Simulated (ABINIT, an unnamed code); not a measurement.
# ZnCl2 (P4_2/nmc): changed settings of a GW run in ABINIT

Aim: change inputs of a GW run on ZnCl2 (P4_2/nmc) and see what moves.

Method: LDA and many-body steps on it, plane waves, in ABINIT 10.8.3.

This is a report of a sequence of runs, with most program output left out.

The database entry behind the starting cell has ideal inner coordinates that were not refined, so it need not match the best structure at ambient conditions.

## 1. The structure

The structure is tetragonal, space group P4_2/nmc (No. 137). Conventional cell: a = 3.700 Å, b = 3.700 Å, c = 10.670 Å, α = 90.00°, β = 90.00°, γ = 90.00°. Nearest to Zn lie 4 Cl at 2.28 Å. Nearest to Cl lie 2 Zn at 2.28 Å. Farther neighbours and most contacts between anions are not listed.

Structure file:

```cif
data_structure
_symmetry_space_group_name_H-M 'P4_2/nmc:1'
_symmetry_Int_Tables_number 137
_cell_length_a 3.7000
_cell_length_b 3.7000
_cell_length_c 10.6700
_cell_angle_alpha 90.000
_cell_angle_beta 90.000
_cell_angle_gamma 90.000
_cell_volume 146.07
loop_
_atom_site_label
_atom_site_type_symbol
_atom_site_symmetry_multiplicity
_atom_site_Wyckoff_symbol
_atom_site_fract_x
_atom_site_fract_y
_atom_site_fract_z
_atom_site_occupancy
Zn1 Zn 2 a 0.00000 0.00000 0.00000 1
Cl1 Cl 4 d 0.00000 0.50000 0.12500 1
```

The cell and positions come from the Crystallography Open Database and are kept as given unless a step says otherwise.

## 2. Screening, 4×4×1 mesh, 211 bands, screening to 141.5 eV

This step: ABINIT 10.8.3; RPA screening on LDA, plane waves, norm-conserving pseudopotentials.

The RPA dielectric matrix is built and inverted for each q.

File run.abi:

```
acell 3*1.0 Angstrom
rprim 
  3.700000000000 0.000000000000 0.000000000000
  0.000000000000 3.700000000000 0.000000000000
  0.000000000000 0.000000000000 10.670000000000
ntypat 2
znucl 30 17
natom 6
typat 1 1 2 2 2 2
xred 
  0.000000000000 0.000000000000 0.000000000000
  0.500000000000 0.500000000000 0.500000000000
  0.000000000000 0.500000000000 0.125000000000
  0.000000000000 0.500000000000 0.625000000000
  0.500000000000 0.000000000000 0.375000000000
  0.500000000000 0.000000000000 0.875000000000
pp_dirpath "pseudos"
pseudos "Zn.upf, Cl.upf"
ecut 30
ngkpt 4 4 1
nshiftk 1
shiftk 0 0 0
kptopt 1
chksymbreak 0
istwfk *1
occopt 1
irdwfk 1
optdriver 3
nband 211
ecuteps 5.2
inclvkb 2
awtr 1
symchi 1
indata_prefix "in"
outdata_prefix "out"
tmpdata_prefix "tmp"
```

On the command line:

```console
> OMP_NUM_THREADS=1 mpirun -n 4 abinit run.abi > log
```

The job ended after 12 min (4 MPI ranks of Intel Xeon Platinum 8259CL at 2.50GHz (Skylake/Cascade Lake), shared host; peak memory 3.1 GiB; 48 min of CPU time).

Numbers from this step:

```yaml
eps_infinity_with_local_fields_on_this_mesh_along_the_program_s_q_direction: 3.291
the_same_without_local_fields: 3.822
plasma_frequency: 25.34 eV
plane_waves_in_the_screening_matrix: 545
```

Local fields lower ε∞ by 14 %. On a Γ-centred mesh this coarse the value itself is usually too large, while a short band sum pulls it down.

## 3. Base

The self-energy is evaluated for the states that the input lists, and the levels follow from it, in one-shot runs by the linearised quasiparticle equation.

This step: G0W0 on LDA, plane waves, norm-conserving pseudopotentials.

run.abi: that of step 2 with these lines changed.

```diff
@@ -27,8 +27,15 @@
 irdwfk 1
-optdriver 3
+optdriver 4
 nband 211
+gwcalctyp 0
+ecutsigx 30
+symsigma 1
+nkptgw 1
+kptgw 
+  0.0000000000 0.0000000000 0.0000000000
+bdgw 
+  33 36
 ecuteps 5.2
-inclvkb 2
-awtr 1
-symchi 1
+irdscr 1
+ppmodel 1
 indata_prefix "in"
```

The job ended after 52 s (4 MPI ranks; peak memory 2.6 GiB).

This step gave:

| Item | Value |
| --- | --- |
| G0W0 gap on the points computed | 6.204 eV |
| starting gap on the mesh | 3.511 eV |
| k of the valence top | 0, 0, 0 |
| k of the conduction bottom | 0, 0, 0 |
| Z at the valence top | 0.795 |
| Z at the conduction bottom | 0.835 |
| least direct G0W0 gap on the computed points | 6.204 eV |

The gap on the mesh goes from 3.51 eV to 6.20 eV, a correction of +2.69 eV.

## 4. Scissors in G

run.abi: that of step 3 with these lines changed.

```diff
@@ -40,2 +40,3 @@
 ppmodel 1
+mbpt_sciss 0.5 eV
 indata_prefix "in"
```

Run time: 49 s. Hardware: 4 MPI ranks; peak memory 2.6 GiB.

Numbers from this step:

* G0W0 gap on the points computed: 6.256 eV
* starting gap on the mesh: 3.511 eV
* k of the valence top: 0, 0, 0
* k of the conduction bottom: 0, 0, 0
* Z at the valence top: 0.796
* Z at the conduction bottom: 0.835
* least direct G0W0 gap on the computed points: 6.256 eV

## 5. Exchange cutoff of one hartree

run.abi: that of step 4 with these lines changed.

```diff
@@ -30,3 +30,3 @@
 gwcalctyp 0
-ecutsigx 30
+ecutsigx 1
 symsigma 1
@@ -40,3 +40,2 @@
 ppmodel 1
-mbpt_sciss 0.5 eV
 indata_prefix "in"
```

Elapsed: 10 s, on 4 MPI ranks; peak memory 1 GiB; 39 s of CPU time.

The run ended normally, though the input holds a fault or crude settings.

The fault put into this input: exchange cutoff of one hartree. It printed a gap of 4.51 eV, an artefact of the input.

## 6. The runs together

Times are wall times on 4 MPI ranks of Intel Xeon Platinum 8259CL at 2.50GHz (Skylake/Cascade Lake), shared host. The host was busy with other work, so they are no guide to cost. A run's time includes the screening step that it read.

```
          run   mesh  bands  screening cutoff (eV)  DFT gap (eV)  gap on the mesh (eV)  direct (eV)  ε∞ used    time
         base  4×4×1    211                  141.5         3.511                 6.204        6.204     3.29  13 min
scissors in G  4×4×1    211                  141.5         3.511                 6.256        6.256     3.29  13 min
```

## 7. Outcome

```json
{
 "base": "6.204 eV",
 "scissors in G": "6.256 eV",
 "known limits": "not at the basis limit; d shell near the gap, gap tends to lie low; coarse k mesh"
}
```

In words: Scissors in G: +0.052 eV against base (keys changed: mbpt_sciss). Bands and cutoff are finite, so the gap is not at the basis limit. The miss can reach some tenths of an eV and take either sign; the mesh is an error of its own. In the G0W0 runs levels were corrected at 1 k point alone, so a gap called «on the mesh» is the least over those, and an edge elsewhere would be missed. The 4×4×1 mesh is coarse for this cell, which bears on the long-range parts of exchange and screening. A d shell, filled or nearly so, lies near the gap. One-shot GW converges very slowly in bands there, not always from below, and on a semilocal start the gap tends to come out low; starts rich in exact exchange can overshoot instead.

[Paths, hosts, dates, memory and timing lines, banners, echoed tables and standing remarks are left out of the program output.]

[Logs are printed without paths, hosts, clocks, repeated set-up lines and the standing remarks that a program may print on its own settings, such as how far it seeks lower states.]

[Runs of the session that timed out or met a known fault of the program may be left out.]

[Hosts, paths, dates, database ids (printed as entryN), source tags and the programs' standing remarks are cut or masked in the printed files.]

[G0W0 gaps are taken among the corrected bands and points alone; a level outside them can change the order at an edge.]

[Where the unnamed code stands beside ABINIT at settings called matched, ABINIT's density can come from a denser mesh and the files from another edition; pairs whose starting gaps differed by over 0.03 eV were left out, so agreement reads better than it is.]
